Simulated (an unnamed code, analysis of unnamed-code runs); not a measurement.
# Does V_Ba go to the (001) surface of Ba2ZrO4?, part 2 of 2

How does the energy of V_Ba change with depth under the (001) face of Ba2ZrO4? Model: a cell of 56 host atoms with 1 Ba taken out, a symmetric slab with vacuum.

unnamed code; plane-wave PAW DFT, PBE; a slab with vacuum, neutral defects.

So far. Step 2 (The clean slab): On a dense mesh the slab's energy differs by under 1 meV an atom, so the sampling is kept; the layers are compared at one sampling, where most of this error should cancel, which was not tested. Step 3 (Does the supercell reconstruct?): Atoms end at most 0.40 Å from the small cell's positions: the larger cell lets the slab distort, and the defects are built on the new structure.

## (4) The defect, layer by layer

Level of this step: plane-wave PAW DFT, PBE, periodic cell with vacuum; relaxation of a neutral defect in a slab (unnamed code).

Each layer's defect is relaxed from random displacements, at more than one total moment, because the electrons or holes left behind may pair or not. Layer 1 is shown in full.

Contents of layer1_M0.relax/input.yaml:

```yaml
crystal:
  lattice:
    - [8.407086, 0.0, 0.0]
    - [0.0, 8.407086, 0.0]
    - [0.0, 0.0, 24.0]
  atoms:
    - { symbol: Ba, position: [0.23539357, 0.25092752, 0.72398376] }
    - { symbol: Ba, position: [0.50064573, 0.4872011, 0.27534288] }
    - { symbol: Ba, position: [0.50045318, 0.5043393, 0.44237557] }
    - { symbol: Ba, position: [0.25490634, 0.25079168, 0.5567772] }
    - { symbol: Zr, position: [0.50022025, 0.49995956, 0.64157061] }
    - { symbol: Zr, position: [0.24954826, 0.25099397, 0.35764413] }
    - { symbol: O, position: [0.28577982, 0.25024292, 0.27163379] }
    - { symbol: O, position: [0.5002212, 0.53618304, 0.72758833] }
    - { symbol: O, position: [0.49505066, 0.25089267, 0.65055175] }
    - { symbol: O, position: [0.25023117, 0.50630641, 0.64152588] }
    - { symbol: O, position: [0.50027123, 0.47750963, 0.55213516] }
    - { symbol: O, position: [0.22693787, 0.25163066, 0.4470935] }
    - { symbol: O, position: [0.25383687, 0.50097012, 0.35740655] }
    - { symbol: O, position: [0.50047519, 0.24780208, 0.36651039] }
    - { symbol: Ba, position: [0.26374398, 0.75078133, 0.72390707] }
    - { symbol: Ba, position: [0.50044492, 1.0156118, 0.27527386] }
    - { symbol: Ba, position: [0.50059728, 0.99664035, 0.44241586] }
    - { symbol: Ba, position: [0.24710381, 0.75087601, 0.55685619] }
    - { symbol: Zr, position: [0.50021486, 1.00180229, 0.64158239] }
    - { symbol: Zr, position: [0.25140155, 0.75098452, 0.35765112] }
    - { symbol: O, position: [0.21504591, 0.75127537, 0.27164257] }
    - { symbol: O, position: [0.50081624, 0.96564295, 0.72758923] }
    - { symbol: O, position: [0.50534786, 0.7508937, 0.6327532] }
    - { symbol: O, position: [0.25024104, 0.9955234, 0.64173747] }
    - { symbol: O, position: [0.49961354, 1.02435436, 0.55212058] }
    - { symbol: O, position: [0.2738256, 0.75059052, 0.44709947] }
    - { symbol: O, position: [0.24710372, 1.0009611, 0.35775921] }
    - { symbol: O, position: [0.5004672, 0.75424448, 0.34864903] }
    - { symbol: Ba, position: [0.76379908, 0.25080861, 0.72389704] }
    - { symbol: Ba, position: [1.00040866, 0.51561746, 0.27527723] }
    - { symbol: Ba, position: [1.00062399, 0.49666538, 0.44241698] }
    - { symbol: Ba, position: [0.74709816, 0.25083026, 0.55685426] }
    - { symbol: Zr, position: [1.00019841, 0.5018349, 0.64155958] }
    - { symbol: Zr, position: [0.75140497, 0.25098527, 0.35766245] }
    - { symbol: O, position: [0.71508489, 0.25128002, 0.27164182] }
    - { symbol: O, position: [1.00081254, 0.46567333, 0.72758429] }
    - { symbol: O, position: [1.00532604, 0.25089398, 0.63273768] }
    - { symbol: O, position: [0.75023039, 0.49554809, 0.64174084] }
    - { symbol: O, position: [0.99960489, 0.5244035, 0.55212181] }
    - { symbol: O, position: [0.77389589, 0.25058702, 0.44709807] }
    - { symbol: O, position: [0.7471201, 0.50096132, 0.35776974] }
    - { symbol: O, position: [1.00046717, 0.25426666, 0.34865885] }
    - { symbol: Ba, position: [1.00062008, 0.98720001, 0.27534406] }
    - { symbol: Ba, position: [1.00047419, 1.00437025, 0.44236939] }
    - { symbol: Ba, position: [0.75484755, 0.75082492, 0.55677099] }
    - { symbol: Zr, position: [1.00023168, 0.99996647, 0.64156369] }
    - { symbol: Zr, position: [0.74954554, 0.75098954, 0.35764852] }
    - { symbol: O, position: [0.78574391, 0.75023108, 0.27163263] }
    - { symbol: O, position: [1.0002601, 1.03620685, 0.72758663] }
    - { symbol: O, position: [0.9950359, 0.75089603, 0.65055574] }
    - { symbol: O, position: [0.75023841, 1.00627054, 0.64153056] }
    - { symbol: O, position: [1.00025462, 0.97750427, 0.55213026] }
    - { symbol: O, position: [0.7269028, 0.75162699, 0.44709496] }
    - { symbol: O, position: [0.75385558, 1.00096525, 0.3574065] }
    - { symbol: O, position: [1.00046117, 0.7477754, 0.36650122] }
basis:
  ecutwfc: 420
  xc_grid: 2
hamiltonian:
  xc: pbe
kpoints:
  mp_grid: { grid: [2, 2, 1] }
scf:
  occupations: { method: fermi_dirac, width: 0.01 }
  max_iter: 80
output:
  forces: true
relax:
  f_tol: 0.03
  max_steps: 90
  random_displacement: { amplitude: 0.05, seed: 1709 }
```

On the command line:

```bash
dft run input.yaml --threads 8 --pin off --max-ram 18841MiB --backend cpu --events-out ev --progress --plain --runs-dir out
```

Numbers of over 12 decimals in the logs are rounded to 6 here.

Log:

```text
[...]
Crystal: 55 atoms, lattice volume = 1696.298 Å³
Basis set: ecut = 420 eV, 33125 PW (Γ), exchange–correlation on 120×120×324 points (8 copies of the dense FFT grid, shifted against one another)
Bands: 274, of which v1, the nominal top of the filled ones, is band 219 counted from 1 (218 counted from 0)
Symmetry: 1 space group operations
k-points: 4
[...]
SCF iter   1: F=—  HF=-140952.609417 eV  |F-HF|=—  |Δ(HF+E_count)|=         —  Δρ=1.01e-2  dr2=2.40e0  ethr=1.77e-3  ⟨swp⟩=7.8  Hψ=5405  notcnv=0  defer=120
[...]
SCF iter  20: F=-140952.478681 eV  HF=-140952.478681 eV  |F-HF|=9.66e-9  |Δ(HF+E_count)|=   1.18e-6  Δρ=2.32e-5  dr2=1.35e-5  ethr=5.14e-9  ⟨swp⟩=3.0  Hψ=2867  notcnv=0
SCF 1 converged in 20 iterations: F = -140952.478681 eV  dr2 = 1.35e-5
[...]
relax step   1: F+E_penalty+E_count = -140952.47868059 eV  Δ(F+E_penalty+E_count) = +0.000e0 eV  max|allowed force component| = 1.823e0 eV/Å  Δτ_max = 0.0000 Å  (20 SCF iters, dr2 threshold 2.25e-5 eV, accepted)
[...]
relax step   2: F+E_penalty+E_count = -140953.77262187 eV  Δ(F+E_penalty+E_count) = -1.294e0 eV  max|allowed force component| = 6.950e-1 eV/Å  Δτ_max = 0.1949 Å  (16 SCF iters, dr2 threshold 1.00e-4 eV, accepted)
[...]
relax step   4: F+E_penalty+E_count = -140954.28345694 eV  Δ(F+E_penalty+E_count) = -1.163e-1 eV  max|allowed force component| = 2.146e-1 eV/Å  Δτ_max = 0.1537 Å  (15 SCF iters, dr2 threshold 3.60e-5 eV, accepted)
[...]
relax step   6: F+E_penalty+E_count = -140954.32095642 eV  Δ(F+E_penalty+E_count) = -1.000e-2 eV  max|allowed force component| = 4.093e-2 eV/Å  Δτ_max = 0.0619 Å  (15 SCF iters, dr2 threshold 2.20e-6 eV, accepted)
[...]
relax step   7: F+E_penalty+E_count = -140954.32410313 eV  Δ(F+E_penalty+E_count) = -3.147e-3 eV  max|allowed force component| = 2.106e-2 eV/Å  Δτ_max = 0.0506 Å  (19 SCF iters, accepted)
SCF converged after 19 iterations
Free energy (F): -140954.324103 eV
[...]
Internal energy: -140954.301395 eV  (E = F + TS)
E sigma→0 (E₀):  -140954.312749 eV
Entropy (-TS):   -0.022708 eV (-0.413 meV/atom)
Fermi energy:    2.933207 eV
[...]
--- Forces (eV/Å), atoms counted from 1 ---
  atom   1  Ba     0.00746580    -0.00247484    -0.00170902
  atom   2  Ba    -0.00142203     0.00567981    -0.00429662
  [... 2 atoms left out ...]
  atom   5  Zr     0.01162526    -0.00952063     0.01041744
  [... 2 atoms left out ...]
  atom   8  O     -0.00455613     0.00248203    -0.00200475
  [... 10 atoms left out ...]
  atom  19  Zr    -0.02105515     0.01894113    -0.00526638
  [... 2 atoms left out ...]
  atom  22  O     -0.00351634    -0.00427915     0.00646184
  atom  23  O     -0.00254057    -0.00817867     0.00450181
  [... 12 atoms left out ...]
  atom  36  O      0.00531580    -0.00223763    -0.00376449
  [... 1 atom left out ...]
  atom  38  O      0.00044778     0.00070712     0.00361942
  [... 10 atoms left out ...]
  atom  49  O      0.00244320     0.00215403    -0.00108846
  atom  50  O     -0.00170577    -0.00867783     0.00786053
  atom  51  O      0.01332302     0.00027993     0.00462817
  [... 4 atoms left out ...]
  max |Σ_I F_I| component: 3.57e-5 eV/Å
--- Relaxed structure (7 steps of the walk, 7 accepted, 0 SCFs on fresh bases) ---
  F+E_penalty+E_count = -140954.32410313 eV   max|allowed force component| = 2.106e-2 eV/Å
  atoms:
    - { symbol: Ba, position: [0.257523, 0.251173, 0.725703] }
    - { symbol: Ba, position: [0.500484, 0.491670, 0.275280] }
    [... 2 atoms left out ...]
    - { symbol: Zr, position: [0.504135, 0.503338, 0.644017] }
    [... 2 atoms left out ...]
    - { symbol: O, position: [0.459022, 0.496337, 0.727195] }
    [... 10 atoms left out ...]
    - { symbol: Zr, position: [0.504381, 0.998751, 0.644168] }
    [... 2 atoms left out ...]
    - { symbol: O, position: [0.458833, 1.005767, 0.727229] }
    - { symbol: O, position: [0.484903, 0.751139, 0.638551] }
    [... 12 atoms left out ...]
    - { symbol: O, position: [1.016527, 0.455995, 0.725989] }
    [... 1 atom left out ...]
    - { symbol: O, position: [0.750520, 0.489218, 0.642254] }
    [... 10 atoms left out ...]
    - { symbol: O, position: [1.016450, 1.046507, 0.726025] }
    - { symbol: O, position: [1.020922, 0.751223, 0.645777] }
    - { symbol: O, position: [0.750460, 1.012822, 0.642188] }
    [... 4 atoms left out ...]
```

Wall time 4 min (8 threads of Arm Neoverse V1, shared host); peak memory 8.4 GiB; 30 min of CPU time.

Relaxation path:

```tsv
step	energy less that of the first step (eV)	largest force component (eV/Å)
1	0.0000	1.8227
2	-1.2939	0.6950
3	-1.6885	0.4974
4	-1.8048	0.2146
5	-1.8323	0.1086
6	-1.8423	0.0409
7	-1.8454	0.0211
```

The atoms that moved most (Å, from the sites as typed, ahead of the random displacement, the mean shift of all atoms taken out):

```tsv
atom	dx	dy	dz	length
O8	-0.343	-0.342	-0.012	0.485
O22	-0.350	0.330	-0.011	0.481
O50	0.221	-0.004	-0.117	0.250
O9	0.040	-0.006	-0.221	0.225
O23	-0.169	-0.005	0.137	0.217
Ba1	0.189	-0.005	0.039	0.193
O10	0.001	-0.107	-0.155	0.189
O24	0.000	0.095	-0.158	0.184
```

Neighbours of the ideal centre at the end:

```tsv
atom	distance (Å)
O23	2.939
O38	2.950
O51	2.953
O50	3.047
O8	3.160
O22	3.163
O36	3.426
O49	3.430
Zr19	3.433
Zr5	3.434
```

All relaxations:

```tsv
layer	depth (Å)	moment (μB)	outcome	structures computed	largest displacement from the input (Å)	time
1	0.09	0	converged	7	0.48	4 min
1	0.09	2	converged	11	0.50	15 min
2	4.10	0	converged	8	0.34	4.8 min
2	4.10	2	converged	10	0.35	15 min
```

The relaxation ends 34 meV an atom lower than the displaced start, with a largest force component of 0.021 eV/Å.

## (5) Energies and states

Single points on the relaxed structures give the energies, all at one sampling, and show where the defect's states lie.

Contents of layer1_M2.point.pbe/input.yaml:

```yaml
crystal:
  lattice:
    - [8.407086, 0.0, 0.0]
    - [0.0, 8.407086, 0.0]
    - [0.0, 0.0, 24.0]
  atoms:
    - { symbol: Ba, position: [0.25753652, 0.25135458, 0.72602224] }
    - { symbol: Ba, position: [0.50084643, 0.49122564, 0.27526981] }
[... 5 atom lines left out ...]
    - { symbol: O, position: [0.4570132, 0.49708493, 0.72701235] }
[... 13 atom lines left out ...]
    - { symbol: O, position: [0.45537793, 1.00465027, 0.72697668] }
    - { symbol: O, position: [0.48570083, 0.75101182, 0.63791175] }
[... 14 atom lines left out ...]
    - { symbol: O, position: [0.75059049, 0.49035851, 0.64227377] }
[... 11 atom lines left out ...]
    - { symbol: O, position: [1.02079081, 0.75107428, 0.64614664] }
    - { symbol: O, position: [0.75038499, 1.01122755, 0.64201134] }
[... 3 atom lines left out ...]
    - { symbol: O, position: [1.00040838, 0.73228559, 0.36527315] }
basis:
  ecutwfc: 420
  xc_grid: 2
hamiltonian:
  xc: pbe
kpoints:
  mp_grid: { grid: [2, 2, 1] }
magnetization:
  spin_polarized: true
  initial_magnetization: 2
  spin_locking: { lock_magnetization: hard }
scf:
  occupations: { method: fermi_dirac, width: 0.01 }
  max_iter: 100
output:
  forces: true
  eigenvalues: true
  eigenstates: { localisation: true }
  populations: true
checkpoint:
  write: "../layer1_M2.point.pbe.run"
  compress: false
  write_wavefunctions: false
  write_every: 100000
```

Log:

```text
[...]
Crystal: 55 atoms, lattice volume = 1696.298 Å³
Basis set: ecut = 420 eV, 33125 PW (Γ), exchange–correlation on 120×120×324 points (8 copies of the dense FFT grid, shifted against one another)
Bands: 275, of which v1, the nominal top of the filled ones, is band 219 counted from 1 (218 counted from 0)
Symmetry: 1 space group operations
[...]
k-points: 4
[...]
Starting moments: Σ|m| = 2 μB on 55 of 55 sites
[...]
SCF iter   1: F=—  HF=-140848.949619 eV  |F-HF|=—  |Δ(HF+E_count)|=         —  Δρ=3.92e-2 (↑3.92e-2 ↓3.65e-2)  dr2=1.32e2  dr2_m=3.04e-1  M=2.000 μB ∫|m|=2.167 μB  β_m=0.30  ethr=3.10e-3  ⟨swp⟩=10.1  Hψ=12889  notcnv=0  defer=127
[...]
spin=Collinear: LDOS preconditioning applied to the charge; magnetization (m = ρ↑ − ρ↓) channel mixes plain (no charge-response kernel on spin).
SCF iter   2: F=—  HF=-140914.399390 eV  |F-HF|=—  |Δ(HF+E_count)|=    6.54e1  Δρ=1.65e-2 (↑1.65e-2 ↓1.55e-2)  dr2=3.18e1  dr2_m=2.64e-1  M=2.000 μB ∫|m|=2.183 μB  β_m=0.42  ethr=3.10e-3  ⟨swp⟩=3.0  Hψ=4014  notcnv=0  defer=392
[...]
SCF iter  16: F=-140954.429075 eV  HF=-140954.429075 eV  |F-HF|=1.16e-10  |Δ(HF+E_count)|=   3.75e-8  Δρ=4.16e-7 (↑3.17e-7 ↓4.16e-7)  dr2=7.53e-9  dr2_m=7.32e-10  M=2.000 μB ∫|m|=2.302 μB  ethr=5.52e-12  ⟨swp⟩=22.1  Hψ=16938  notcnv=0
SCF 1 converged in 16 iterations: F = -140954.429075 eV  dr2 = 7.53e-9
[...]
SCF converged after 16 iterations
Stability checked in part: among states of this total moment the steps that led to this state did not find it unstable. No probe was made; neither looks for a lower state of another moment (fixed_total_moment; see scf.lower_state_search)
Magnetization: 2.0000 μB (220.0000 up, 218.0000 down)
Absolute magnetization: 2.3019 μB (∫|ρ↑−ρ↓|, with the PAW one-centre terms)
[...]
Per-site moments (μB) at R_I (Å): [(0.00630544, 1.096251), (-4.0705795580085105e-5, 1.124249), (0.0013103, 1.076843), [... 52 left out ...]
Free energy (F): -140954.429075 eV
[...]
Internal energy: -140954.421698 eV  (E = F + TS)
E sigma→0 (E₀):  -140954.425386 eV
Entropy (-TS):   -0.007377 eV (-0.134 meV/atom)
Fermi energy:    3.004951 (↑ 4.397128, ↓ 3.004951) eV
[...]
--- Forces (eV/Å), atoms counted from 1 ---
  atom   1  Ba     0.00511607    -0.00225311     0.00381860
  atom   2  Ba     0.00095033     0.00074656     0.00330092
  [... 2 atoms left out ...]
  atom   5  Zr     0.00866304    -0.01309526     0.01753816
  [... 2 atoms left out ...]
  atom   8  O      0.00262424     0.00165287    -0.00918947
  [... 10 atoms left out ...]
  atom  19  Zr    -0.00252363     0.01459495     0.01485112
  [... 2 atoms left out ...]
  atom  22  O      0.01085667    -0.00181948    -0.00826140
  atom  23  O     -0.00316700     0.00346543    -0.00100541
  [... 12 atoms left out ...]
  atom  36  O     -0.00081214    -0.00208224     0.00308856
  [... 1 atom left out ...]
  atom  38  O      0.00123630     0.00032487    -0.00535968
  [... 10 atoms left out ...]
  atom  49  O     -0.00071706     0.00197243    -0.00126833
  atom  50  O      0.00629804     0.00055625    -0.00928794
  atom  51  O     -0.00530060     0.00036276    -0.00238523
  [... 4 atoms left out ...]
  max |Σ_I F_I| component: 6.52e-5 eV/Å
--- Band table (eV; the first three rows and the last of 8) ---
[...]
[... further k-points left out ...]
--- Löwdin populations: 55 sites ---
  site symbol       q [e]    m [muB]
     0     Ba      8.1839     0.0083
     1     Ba      8.1982     0.0002
  [... 2 atoms left out ...]
     4     Zr     10.7781    -0.0237
  [... 2 atoms left out ...]
     7      O      6.9457     0.2303
  [... 10 atoms left out ...]
    18     Zr     10.7755    -0.0264
  [... 2 atoms left out ...]
    21      O      6.9329     0.2791
    22      O      6.8764     0.0091
  [... 12 atoms left out ...]
    35      O      6.9288     0.2489
  [... 1 atom left out ...]
    37      O      6.8540     0.0178
  [... 10 atoms left out ...]
    48      O      6.9282     0.2321
    49      O      6.8384     0.0224
    50      O      6.8499     0.0187
  [... 4 atoms left out ...]
  spilling = 0.012843 (of n_electrons = 438.000000)
```

The job ended after 2.7 min (8 threads; peak memory 14 GiB; 20 min of CPU time).

In the SCF lines HF is the Harris–Foulkes energy and dr2 the Hartree energy of the density residual, in eV; the loop may stop once dr2 is under the threshold and the program's other checks hold. Hψ counts applications of the Hamiltonian.

From eigenstates.tsv, first k-point; energies on the run's zero. The participation number counts the atoms that a state is spread over, of 55; bands count from 0.

```tsv
spin	band	energy (eV)	occupation	participation	largest share on	share
down	212	2.833	1.00	17.1	O48	0.14
down	213	2.852	1.00	16.0	O48	0.14
down	214	2.902	1.00	22.3	O35	0.08
down	215	2.912	1.00	18.3	O39	0.10
down	216	2.936	1.00	15.7	O8	0.13
down	217	2.992	0.79	14.9	O8	0.15
down	218	3.065	0.00	8.8	O36	0.20
down	219	3.085	0.00	8.0	O22	0.25
down	220	5.860	0.00	9.2	Ba2	0.12
down	221	6.196	0.00	9.7	Zr6	0.15
down	222	6.345	0.00	8.2	Ba29	0.15
up	214	2.793	1.00	15.4	O12	0.11
up	215	2.801	1.00	17.4	O35	0.11
up	216	2.820	1.00	15.5	O35	0.13
up	217	2.828	1.00	18.5	O35	0.11
up	218	2.842	1.00	17.4	O48	0.13
up	219	2.867	1.00	13.7	O14	0.12
up	220	5.858	0.00	9.2	Ba2	0.12
up	221	6.197	0.00	9.7	Zr6	0.15
up	222	6.322	0.00	8.2	Ba29	0.15
up	223	6.583	0.00	9.7	Zr19	0.15
up	224	6.865	0.00	22.1	Ba3	0.08
```

Löwdin populations of the atoms near the centre, and their excess over far atoms of the same element, which can also hold differences between inequivalent host sites (the log counts sites from 0):

```tsv
atom	distance from the centre (Å)	electrons	excess
O38	2.94	6.854	-0.129
O23	2.95	6.876	-0.106
O51	2.95	6.850	-0.133
O50	3.04	6.838	-0.144
O8	3.17	6.946	-0.037
O22	3.18	6.933	-0.050
O49	3.43	6.928	-0.054
O36	3.43	6.929	-0.054
```

The largest moments in the atoms' spheres: O22 0.23, O36 0.21, O49 0.19, O8 0.19, O37 0.16, O24 0.15 μB.

Against the clean slab and Ba (bcc):

```tsv
layer	depth (Å)	total moment (μB)	formation energy (eV)	against the deepest layer (eV)
1	0.09	0	7.09	-0.24
1	0.09	2	6.97	-0.36
2	4.10	0	7.41	0.08
2	4.10	2	7.33	0.00
```

## (6) What came out

```
highest less deepest of the layers obtained (PBE) : -0.36 eV
layer of the lowest energy (PBE)                  : 1
```

**Reading.** Under PBE V_Ba is 0.36 eV lower in layer 1 than in layer 2, 4.1 Å down, so it segregates to the surface. At 600 K the Boltzmann factor between the best layer and the deepest is about 997 a site, entropy of vibration left out. The clean slab's gap at this sampling is 2.76 eV. Limits: neutral states alone; one site a layer, which need not be the same crystallographic site in every layer, at most four layers; one defect on one side of the slab, 8.4 Å from its images and with no dipole correction; the deepest layer of so thin a slab is not yet bulk, and the thickness was not varied; the in-plane lattice is the database's, not relaxed here; no adsorbates, no temperature.

[Logs are printed without paths, hosts, clocks, repeated set-up lines and the standing remarks that a program may print on its own settings, such as how far it seeks lower states.]

[Hosts, paths, dates, database ids (printed as entryN), source tags and the programs' standing remarks are cut or masked in the printed files.]

[Maps of the electrostatic potential energy from the unnamed code leave out the sawtooth potential of an applied field or a dipole correction, so their vacuum need not be flat.]
